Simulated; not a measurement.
# The AlN/GaN superlattice along [001]: levels across the interface

Wanted: how the levels line up in the AlN/GaN superlattice along [001].

Main program and level: unnamed code; DFT, LDA, plane-wave PAW, default files, scalar-relativistic.

### 1. Set-up

The cell holds 16 atoms: 4 Al, 8 N and 4 Ga. Cell: a = 3.162 Å, b = 3.162 Å, c = 17.597 Å, α = 90.0°, β = 90.0°, γ = 90.0°. It derives from AlN and GaN. How the cell was made: superlattice; lower half AlN; upper half GaN; 8 atomic planes a side; in-plane lattice 4.4722 Å as the cubic edge; in-plane lattice (Å): 4.4722. The structure's axis is c.

Structure file:

```xyz
16
Lattice="3.1624 0.0000 0.0000 0.0000 3.1624 0.0000 0.0000 0.0000 17.5971" Properties=species:S:1:pos:R:3 pbc="T T T"
Al    0.0000    0.0000    0.0000
N     1.5812    0.0000    1.0633
Al    1.5812    1.5812    2.1267
N     0.0000    1.5812    3.1900
Al    0.0000    0.0000    4.2533
N     1.5812    0.0000    5.3166
Al    1.5812    1.5812    6.3800
N     0.0000    1.5812    7.4433
Ga    0.0000    0.0000    8.5066
N     1.5812    0.0000    9.6429
Ga    1.5812    1.5812   10.7792
N     0.0000    1.5812   11.9155
Ga    0.0000    0.0000   13.0518
N     1.5812    0.0000   14.1881
Ga    1.5812    1.5812   15.3244
N     0.0000    1.5812   16.4608
```

### 2. Relaxing the atoms

Atoms near a foreign or missing neighbour move off the ideal sites, so they are relaxed first.

Input file input.yaml:

```yaml
crystal:
  lattice:
    - [3.1623566695, 0.0, 0.0]
    - [0.0, 3.1623566695, 0.0]
    - [0.0, 0.0, 17.597061163]
  atoms:
    - { symbol: Al, position: [0.0, 0.0, 0.0] }
    - { symbol: "N", position: [0.5, 0.0, 0.0604262901] }
    - { symbol: Al, position: [0.5, 0.5, 0.1208525802] }
    - { symbol: "N", position: [0.0, 0.5, 0.1812788703] }
    - { symbol: Al, position: [0.0, 0.0, 0.2417051604] }
    - { symbol: "N", position: [0.5, 0.0, 0.3021314504] }
    - { symbol: Al, position: [0.5, 0.5, 0.3625577405] }
    - { symbol: "N", position: [0.0, 0.5, 0.4229840306] }
    - { symbol: Ga, position: [0.0, 0.0, 0.4834103207] }
    - { symbol: "N", position: [0.5, 0.0, 0.5479840306] }
    - { symbol: Ga, position: [0.5, 0.5, 0.6125577405] }
    - { symbol: "N", position: [0.0, 0.5, 0.6771314504] }
    - { symbol: Ga, position: [0.0, 0.0, 0.7417051604] }
    - { symbol: "N", position: [0.5, 0.0, 0.8062788703] }
    - { symbol: Ga, position: [0.5, 0.5, 0.8708525802] }
    - { symbol: "N", position: [0.0, 0.5, 0.9354262901] }
kpoints:
  mp_grid: { grid: [8, 8, 2] }
scf:
  occupations: { method: fermi_dirac, width: 0.02 }
  n_extra_bands: 16
hamiltonian:
  xc: lda
  pseudopotentials: { kind: paw }
output:
  forces: true
relax:
  f_tol: 0.03
  max_steps: 40
  cell: { fix: [a, b, angles] }
```

Command:

```
$ dft run input.yaml --threads 3 --pin off --max-ram 8192MiB --backend cpu --events-out ev --progress --plain --runs-dir out
```

Numbers of over 12 decimals in the logs are rounded to 6 here.

Log:

```text
scf.n_extra_bands = 16 over 52 filled bands (N_el = 104.0): the run solves 68 bands
Engine: dft, x86_64-unknown-linux-gnu
Pseudopotentials: kind: paw
Pseudopotential: Al, paw, valence charge 3, recommended cutoff 420 eV (normal), Al.paw
Pseudopotential: N, paw, valence charge 5, recommended cutoff 420 eV (normal), N.paw
Pseudopotential: Ga, paw, valence charge 13, recommended cutoff 420 eV (normal), Ga.paw
Functional definition: SPW92
  exchange = slater_x
  correlation = pw_c
Crystal: 16 atoms, lattice volume = 175.979 Å³
Basis set: ecut = 420 eV, 3459 PW (Γ)
Bands: 68, of which v1, the nominal top of the filled ones, is band 52 counted from 1 (51 counted from 0)
Symmetry: 4 space group operations
Space group: Pmm2 (ITA 25), of the structure as read, at distance tolerance 5.6e-5 Å
k-points: 50 of 128
Non-local potential: Al, projectors of the file, l = 0: 2, l = 1: 2, l = 2: 1
Non-local potential: N, projectors of the file, l = 0: 2, l = 1: 2, l = 2: 1
Non-local potential: Ga, projectors of the file, l = 0: 2, l = 1: 2, l = 2: 3, l = 3: 1
PAW form: soft (Blöchl's): semilocal exchange-correlation on the pseudo side does not see the compensation charge
PAW frozen core: Al, regenerated for the run's functional, and the local potential with it (the file was generated under x = pbe(κ = 0.804, μ = 0.219515), c = pbe(β = 0.066725))
PAW frozen core: N, regenerated for the run's functional, and the local potential with it (the file was generated under x = pbe(κ = 0.804, μ = 0.219515), c = pbe(β = 0.066725))
PAW frozen core: Ga, regenerated for the run's functional, and the local potential with it (the file was generated under x = pbe(κ = 0.804, μ = 0.219515), c = pbe(β = 0.066725))
PAW one-centre angular grid: Al, 110 points (default); XC on 64 Gauss nodes
PAW one-centre angular grid: N, 110 points (default); XC on 64 Gauss nodes
PAW one-centre angular grid: Ga, 590 points (default); XC on 64 Gauss nodes
Initial density: superposition of atomic densities (neutral atoms: chi_scale 0, normalization atom), corrected by the library's trained network
Initial wavefunctions: pseudopotential atomic-orbital guess
Functional: x = slater, c = lda
SCF iter   1: F=—  HF=-19887.408924 eV  |F-HF|=—  |Δ(HF+E_count)|=         —  Δρ=1.11e-2  dr2=2.76e-1  ethr=1.77e-3  ⟨swp⟩=6.5  Hψ=14111  notcnv=0  defer=146
preconditioner: auto → Resta (q_TF=auto, 2.499 Å⁻¹)  ε∞=4.4  [insulator: Δε(μ)=2.387 eV  Ē_g=15.474 eV  σ=0.020 eV  W_gap=1.00  n_scr=48 (ndim 8)  ℏωp=28.5 eV  f_vac=0.000  D(μ)=0.00/eV (n_scr^D=0)  ε∞_Penn≈4.4]
SCF iter   2: F=—  HF=-19887.347405 eV  |F-HF|=—  |Δ(HF+E_count)|=   6.15e-2  Δρ=4.46e-3  dr2=6.59e-2  ethr=2.65e-4  ⟨swp⟩=2.1  Hψ=4469  notcnv=0  defer=439
SCF iter   3: F=—  HF=-19887.332566 eV  |F-HF|=—  |Δ(HF+E_count)|=   1.48e-2  Δρ=1.34e-3  dr2=8.81e-3  ethr=6.34e-5  ⟨swp⟩=2.0  Hψ=4524  notcnv=0  defer=439
SCF iter   4: F=—  HF=-19887.330856 eV  |F-HF|=—  |Δ(HF+E_count)|=   1.71e-3  Δρ=5.55e-4  dr2=2.69e-3  ethr=8.47e-6  ⟨swp⟩=2.0  Hψ=5810  notcnv=0  defer=439
SCF iter   5: F=—  HF=-19887.330078 eV  |F-HF|=—  |Δ(HF+E_count)|=   7.79e-4  Δρ=2.95e-4  dr2=3.30e-4  ethr=2.59e-6  ⟨swp⟩=2.0  Hψ=5563  notcnv=0  defer=439
SCF iter   6: F=—  HF=-19887.329986 eV  |F-HF|=—  |Δ(HF+E_count)|=   9.12e-5  Δρ=5.97e-5  dr2=9.87e-6  ethr=3.17e-7  ⟨swp⟩=1.7  Hψ=3629  notcnv=0  defer=435
SCF iter   7: F=—  HF=-19887.330018 eV  |F-HF|=—  |Δ(HF+E_count)|=   3.19e-5  Δρ=1.57e-5  dr2=3.23e-7  ethr=9.49e-9  ⟨swp⟩=2.0  Hψ=5733  notcnv=0  defer=435
SCF iter   8: F=—  HF=-19887.330018 eV  |F-HF|=—  |Δ(HF+E_count)|=   2.32e-8  Δρ=9.31e-6  dr2=8.87e-8  ethr=9.62e-11  ⟨swp⟩=4.2  Hψ=11430  notcnv=0
SCF iter   9: F=-19887.330018 eV  HF=-19887.330018 eV  |F-HF|=4.97e-9  |Δ(HF+E_count)|=   1.00e-7  Δρ=2.01e-6  dr2=7.61e-9  ethr=8.53e-11  ⟨swp⟩=4.0  Hψ=11308  notcnv=0
SCF 1 converged in 9 iterations: F = -19887.330018 eV  dr2 = 7.61e-9
  greatest PAW one-centre occupation: 0.996 electrons in one spin orbital (limit 2), on the Ga atom at site 8 (counted from 0), in its partial waves of l = 2
relax step   1: F+E_penalty+E_count = -19887.33001822 eV  Δ(F+E_penalty+E_count) = +0.000e0 eV  max|allowed force component| = 1.099e0 eV/Å  Δτ_max = 0.0000 Å  P = -6.325 GPa  Ω = 175.979 Å³  fix = [a, b, alpha, beta, gamma]  reactions: a -7.028, b -6.652 GPa  (9 SCF iters, dr2 threshold 1.00e-7 eV, accepted)
Crystal: 16 atoms, lattice volume = 173.820 Å³
Basis set: ecut = 420 eV, 3427 PW (Γ)
Initial density: handed on by an earlier stage of this run
Initial wavefunctions: those handed on with the density
iter 1 solved again at ethr=3.88e-5 eV; its pass at ethr=3.10e-3 eV (dr2=4.04e-2 eV) is discarded
SCF iter   1: F=—  HF=-19887.468521 eV  |F-HF|=—  |Δ(HF+E_count)|=         —  Δρ=5.95e-3  dr2=4.14e-2  ethr=3.88e-5  ⟨swp⟩=4.1  Hψ=14872  notcnv=0
preconditioner: auto → Resta (q_TF=auto, 2.504 Å⁻¹)  ε∞=4.4  [insulator: Δε(μ)=2.575 eV  Ē_g=15.572 eV  σ=0.020 eV  W_gap=1.00  n_scr=48 (ndim 8)  ℏωp=28.7 eV  f_vac=0.000  D(μ)=0.00/eV (n_scr^D=0)  ε∞_Penn≈4.4]
SCF iter   2: F=—  HF=-19887.458329 eV  |F-HF|=—  |Δ(HF+E_count)|=   1.02e-2  Δρ=2.79e-3  dr2=9.11e-3  ethr=3.88e-5  ⟨swp⟩=2.8  Hψ=5966  notcnv=0
SCF iter   3: F=—  HF=-19887.455895 eV  |F-HF|=—  |Δ(HF+E_count)|=   2.43e-3  Δρ=4.10e-4  dr2=3.26e-4  ethr=8.76e-6  ⟨swp⟩=2.6  Hψ=6500  notcnv=0
SCF iter   4: F=—  HF=-19887.455898 eV  |F-HF|=—  |Δ(HF+E_count)|=   3.15e-6  Δρ=2.05e-4  dr2=8.49e-5  ethr=3.14e-7  ⟨swp⟩=2.1  Hψ=5824  notcnv=0
SCF iter   5: F=—  HF=-19887.455853 eV  |F-HF|=—  |Δ(HF+E_count)|=   4.55e-5  Δρ=6.38e-5  dr2=2.38e-5  ethr=8.16e-8  ⟨swp⟩=2.0  Hψ=5587  notcnv=0
SCF iter   6: F=—  HF=-19887.455848 eV  |F-HF|=—  |Δ(HF+E_count)|=   4.98e-6  Δρ=1.75e-5  dr2=3.63e-6  ethr=2.29e-8  ⟨swp⟩=2.7  Hψ=5599  notcnv=0
SCF iter   7: F=-19887.455847 eV  HF=-19887.455847 eV  |F-HF|=1.75e-7  |Δ(HF+E_count)|=   7.08e-7  Δρ=6.64e-6  dr2=1.92e-7  ethr=1.54e-9  ⟨swp⟩=4.0  Hψ=9523  notcnv=0
SCF 2 converged in 7 iterations: F = -19887.455847 eV  dr2 = 1.92e-7
relax step   2: F+E_penalty+E_count = -19887.45584672 eV  Δ(F+E_penalty+E_count) = -1.258e-1 eV  max|allowed force component| = 4.867e-1 eV/Å  Δτ_max = 0.0372 Å  P = -4.104 GPa  Ω = 173.820 Å³  energy of the carried Pulay correction = +8.775e-3 eV  fix = [a, b, alpha, beta, gamma]  reactions: a -5.244, b -5.142 GPa  (7 SCF iters, dr2 threshold 1.60e-6 eV, accepted)
Crystal: 16 atoms, lattice volume = 172.544 Å³
Basis set: ecut = 420 eV, 3425 PW (Γ)
iter 1 solved again at ethr=1.55e-5 eV; its pass at ethr=3.10e-3 eV (dr2=1.61e-2 eV) is discarded
[...]
SCF iter   6: F=-19887.483572 eV  HF=-19887.483574 eV  |F-HF|=1.40e-6  |Δ(HF+E_count)|=   2.30e-6  Δρ=1.35e-5  dr2=1.55e-6  ethr=1.54e-9  ⟨swp⟩=2.9  Hψ=12859  notcnv=0
SCF 3 converged in 6 iterations: F = -19887.483572 eV  dr2 = 1.55e-6
relax step   3: F+E_penalty+E_count = -19887.48357222 eV  Δ(F+E_penalty+E_count) = -2.773e-2 eV  max|allowed force component| = 1.341e-2 eV/Å  Δτ_max = 0.0215 Å  P = -2.719 GPa  Ω = 172.544 Å³  energy of the carried Pulay correction = +1.401e-2 eV  fix = [a, b, alpha, beta, gamma]  reactions: a -4.077, b -4.069 GPa  (6 SCF iters, dr2 threshold 1.60e-6 eV, accepted)
[...]
relax step   4: F+E_penalty+E_count = -19887.47168147 eV  Δ(F+E_penalty+E_count) = +1.189e-2 eV  max|allowed force component| = 1.351e-2 eV/Å  Δτ_max = 0.0000 Å  P = -2.827 GPa  Ω = 172.544 Å³  fix = [a, b, alpha, beta, gamma]  reactions: a -4.149, b -4.143 GPa  stress off target by 1.88e-1 GPa on what of the cell is left free  SCF on the basis re-selected at this cell (its energy is not comparable with the rows above)  (7 SCF iters)
[...]
relax step   5: F+E_penalty+E_count = -19887.47228399 eV  Δ(F+E_penalty+E_count) = -6.025e-4 eV  max|allowed force component| = 1.131e-3 eV/Å  Δτ_max = 0.0012 Å  P = -2.688 GPa  Ω = 172.420 Å³  energy of the carried Pulay correction = +5.140e-4 eV  fix = [a, b, alpha, beta, gamma]  reactions: a -4.033, b -4.033 GPa  (6 SCF iters, dr2 threshold 8.81e-8 eV, accepted)
iter 1 solved again at ethr=3.37e-8 eV; its pass at ethr=3.10e-3 eV (dr2=3.51e-5 eV) is discarded
SCF iter   1: F=—  HF=-19887.471594 eV  |F-HF|=—  |Δ(HF+E_count)|=         —  Δρ=8.27e-6  dr2=1.69e-8  ethr=3.37e-8  ⟨swp⟩=4.5  Hψ=24388  notcnv=0
preconditioner: auto → Resta (q_TF=auto, 2.508 Å⁻¹)  ε∞=4.4  [insulator: Δε(μ)=2.651 eV  Ē_g=15.642 eV  σ=0.020 eV  W_gap=1.00  n_scr=48 (ndim 8)  ℏωp=28.8 eV  f_vac=0.000  D(μ)=0.00/eV (n_scr^D=0)  ε∞_Penn≈4.4]
SCF iter   2: F=—  HF=-19887.471627 eV  |F-HF|=—  |Δ(HF+E_count)|=   3.33e-5  Δρ=4.20e-6  dr2=4.00e-9  ethr=1.63e-11  ⟨swp⟩=2.0  Hψ=5967  notcnv=0
SCF iter   3: F=—  HF=-19887.471627 eV  |F-HF|=—  |Δ(HF+E_count)|=   3.55e-9  Δρ=7.38e-7  dr2=1.91e-10  ethr=3.84e-12  ⟨swp⟩=2.9  Hψ=6176  notcnv=0
iter 4 did not close the SCF: its close was put off for the readings that it lacked (scf_convergence_deferred on its scf_iter line)
SCF iter   4: F=-19887.471627 eV  HF=-19887.471627 eV  |F-HF|=7.28e-11  |Δ(HF+E_count)|=  7.28e-12  Δρ=1.69e-7  dr2=4.83e-11  ethr=1.00e-12  ⟨swp⟩=2.0  Hψ=4715  notcnv=0
iter 5 did not close the SCF: its close was put off for the readings that it lacked (scf_convergence_deferred on its scf_iter line)
SCF iter   5: F=-19887.471627 eV  HF=-19887.471627 eV  |F-HF|=7.28e-12  |Δ(HF+E_count)|=  2.55e-11  Δρ=4.17e-8  dr2=1.36e-11  ethr=1.00e-12  ⟨swp⟩=1.0  Hψ=3400  notcnv=0
iter 6 did not close the SCF: its close was put off for the readings that it lacked (scf_convergence_deferred on its scf_iter line)
SCF iter   6: F=-19887.471627 eV  HF=-19887.471627 eV  |F-HF|=3.64e-12  |Δ(HF+E_count)|=    0.00e0  Δρ=1.25e-8  dr2=1.41e-12  ethr=1.00e-12  ⟨swp⟩=1.0  Hψ=3400  notcnv=0
iter 7 did not close the SCF: its close was put off for the readings that it lacked (scf_convergence_deferred on its scf_iter line)
SCF iter   7: F=-19887.471627 eV  HF=-19887.471627 eV  |F-HF|=3.64e-12  |Δ(HF+E_count)|=    0.00e0  Δρ=4.47e-9  dr2=7.49e-14  ethr=1.00e-12  ⟨swp⟩=1.0  Hψ=3400  notcnv=0
SCF iter   8: F=-19887.471627 eV  HF=-19887.471627 eV  |F-HF|=7.28e-12  |Δ(HF+E_count)|=  3.64e-12  Δρ=1.72e-9  dr2=6.54e-15  ethr=1.00e-12  ⟨swp⟩=1.0  Hψ=7000  notcnv=0
SCF 6 converged in 8 iterations: F = -19887.471627 eV  dr2 = 6.54e-15
relax step   6: F+E_penalty+E_count = -19887.47162713 eV  Δ(F+E_penalty+E_count) = +6.569e-4 eV  max|allowed force component| = 1.142e-3 eV/Å  Δτ_max = 0.0000 Å  P = -2.691 GPa  Ω = 172.420 Å³  fix = [a, b, alpha, beta, gamma]  reactions: a -4.034, b -4.034 GPa  stress off target by 5.83e-3 GPa on what of the cell is left free  SCF on the basis re-selected at this cell (its energy is not comparable with the rows above)  (8 SCF iters)
basis re-selected at this cell: Δ(F+E_penalty+E_count) = +6.569e-4 eV, ΔP = -0.003 GPa vs the last step (what re-selecting the basis moved, of the pressure what is left beyond the Pulay correction that the steps carried, after the strain that the cell walked since its last selection, with what the two solves' SCF thresholds leave and, on support functions, any second-order correction that the steps lacked; it is no m [...]
SCF converged after 8 iterations
Free energy (F): -19887.471627 eV
Harris-Foulkes:  -19887.471627 eV  (|F-HF|=7.28e-12)
Internal energy: -19887.471627 eV  (E = F + TS)
E sigma→0 (E₀):  -19887.471627 eV
Fermi energy:    9.739958 eV
--- Per-component energies (eV) ---
  E_band       = -13.210206
  E_kinetic    = 1625.305421
  E_local      = -18017.141228  (includes V_loc(G=0)·N_el)
  E_nonlocal   = 2140.321482
  E_hartree    = 8533.890864
  E_xc         = -914.473942
  E_vxc        = -968.106048  (∫ρ·V_xc dr)
  E_paw        = -10387.669940  (= ΣΔE_a)
  E_vpaw       = -1861.371997  (= ΣTr[D̂ρ^β])
  E_aug_tail   = 0.000431  (compensation charges beyond the density's cutoff)
  E_ewald      = -2875.481852
  E_core_change = 7.777138  (= ΣΔE_core)
  E_smearing   = -0.000000  (= −TS)
  E_closure    = 0.000000  (closes the sum)
  Σ components = -19887.471627   (vs F -19887.471627, Δ=0.00e0)
--- Forces (eV/Å), atoms counted from 1 ---
  atom   1  Al     0.00000000     0.00000000     0.00024417
  atom   2  N      0.00000000     0.00000000    -0.00086621
  atom   3  Al     0.00000000     0.00000000     0.00014289
  atom   4  N      0.00000000     0.00000000    -0.00010970
  atom   5  Al     0.00000000     0.00000000    -0.00037699
  atom   6  N      0.00000000     0.00000000     0.00075275
  atom   7  Al     0.00000000     0.00000000    -0.00011655
  atom   8  N      0.00000000     0.00000000    -0.00066882
  atom   9  Ga     0.00000000     0.00000000     0.00107864
  atom  10  N      0.00000000     0.00000000    -0.00100633
  atom  11  Ga     0.00000000     0.00000000    -0.00000043
  atom  12  N      0.00000000     0.00000000     0.00010041
  atom  13  Ga     0.00000000     0.00000000     0.00014328
  atom  14  N      0.00000000     0.00000000     0.00114224
  atom  15  Ga     0.00000000     0.00000000    -0.00097799
  atom  16  N      0.00000000     0.00000000     0.00051822
  max |Σ_I F_I| component: 4.07e-7 eV/Å
--- Stress (GPa, compression-positive) ---
       -4.033844       0.000000       0.000000
        0.000000      -4.033641       0.000000
        0.000000       0.000000      -0.005825
  P = ⅓ Tr σ = -2.6911 GPa (-26.911 kbar)
--- Relaxed structure (4 steps of the walk, 4 accepted, 2 SCFs on fresh bases) ---
  F+E_penalty+E_count = -19887.47162713 eV   max|allowed force component| = 1.142e-3 eV/Å   (the final SCF, on the basis selected at the relaxed cell)
  cell:  # Å, volume = 172.4199 Å³
    - [3.1623566695, 0.0, 0.0]
    - [0.0, 3.1623566695, 0.0]
    - [0.0, 0.0, 17.241126]
  atoms:
    - { symbol: Al, position: [0.0, 0.0, -0.00275679] }
    - { symbol: N, position: [0.500000, 0.0, 0.057798] }
    - { symbol: Al, position: [0.500000, 0.500000, 0.118502] }
    - { symbol: N, position: [0.0, 0.500000, 0.179208] }
    - { symbol: Al, position: [0.0, 0.0, 0.239913] }
    - { symbol: N, position: [0.500000, 0.0, 0.300616] }
    - { symbol: Al, position: [0.500000, 0.500000, 0.361168] }
    - { symbol: N, position: [0.0, 0.500000, 0.421174] }
    - { symbol: Ga, position: [0.0, 0.0, 0.486072] }
    - { symbol: N, position: [0.500000, 0.0, 0.550564] }
    - { symbol: Ga, position: [0.500000, 0.500000, 0.614875] }
    - { symbol: N, position: [0.0, 0.500000, 0.679203] }
    - { symbol: Ga, position: [0.0, 0.0, 0.743531] }
    - { symbol: N, position: [0.500000, 0.0, 0.807843] }
    - { symbol: Ga, position: [0.500000, 0.500000, 0.872336] }
    - { symbol: N, position: [0.0, 0.500000, 0.937236] }
```

The job ended after 1.8 min (3 threads of Intel Xeon at 2.80GHz (Skylake/Cascade Lake), shared host; peak memory 0.81 GiB).

The steps of the relaxation:

| step | energy less that of the first step (eV) | largest force component (eV/Å) | pressure (GPa) | volume (Å³) |
| --- | --- | --- | --- | --- |
| 1 | 0.0000 | 1.0993 | -6.32 | 175.98 |
| 2 | -0.1258 | 0.4867 | -4.10 | 173.82 |
| 3 | -0.1536 | 0.0134 | -2.72 | 172.54 |
| 4* | -0.1417 | 0.0135 | -2.83 | 172.54 |
| 5 | -0.1423 | 0.0011 | -2.69 | 172.42 |
| 6* | -0.1416 | 0.0011 | -2.69 | 172.42 |

Relaxation steps marked * repeat the geometry before them on a plane-wave basis chosen anew for their cell, so energy and pressure can jump there.

Forces are held to the 4 operations that the run works with; a distortion that breaks them can't arise in this run.

| cell as run | before | after | change |
| --- | --- | --- | --- |
| a (Å) | 3.162 | 3.162 | +0.0 % |
| b (Å) | 3.162 | 3.162 | +0.0 % |
| c (Å) | 17.597 | 17.241 | -2.0 % |
| volume (Å³/atom) | 11.00 | 10.78 | -2.0 % |

The atoms that moved most (Å, as changes of fractional coordinates times the final cell):

| atom | dx | dy | dz | length |
| --- | --- | --- | --- | --- |
| Al1 | 0.000 | 0.000 | -0.048 | 0.048 |
| Ga9 | 0.000 | 0.000 | 0.046 | 0.046 |
| N2 | 0.000 | 0.000 | -0.045 | 0.045 |
| N10 | 0.000 | 0.000 | 0.044 | 0.044 |
| Al3 | 0.000 | 0.000 | -0.041 | 0.041 |
| Ga11 | 0.000 | 0.000 | 0.040 | 0.040 |
| N12 | 0.000 | 0.000 | 0.036 | 0.036 |
| N4 | 0.000 | 0.000 | -0.036 | 0.036 |

This step gave:

```
free energy         : -19887.4716 eV
Fermi energy        : 9.740 eV
gap by band count   : 2.651 eV
symmetry operations : 4
pressure            : -2.691 GPa
```

The relaxation ends with a largest force component of 0.0011 eV/Å.

(Part 1 of 3 ends here.)

[Logs are printed without paths, hosts, clocks, repeated set-up lines and the standing remarks that a program may print on its own settings, such as how far it seeks lower states.]

[Hosts, paths, dates, database ids (printed as entryN), source tags and the programs' standing remarks are cut or masked in the printed files.]

[Maps of the electrostatic potential energy from the program leave out the sawtooth potential of an applied field or a dipole correction, so their vacuum need not be flat; work functions include it.]
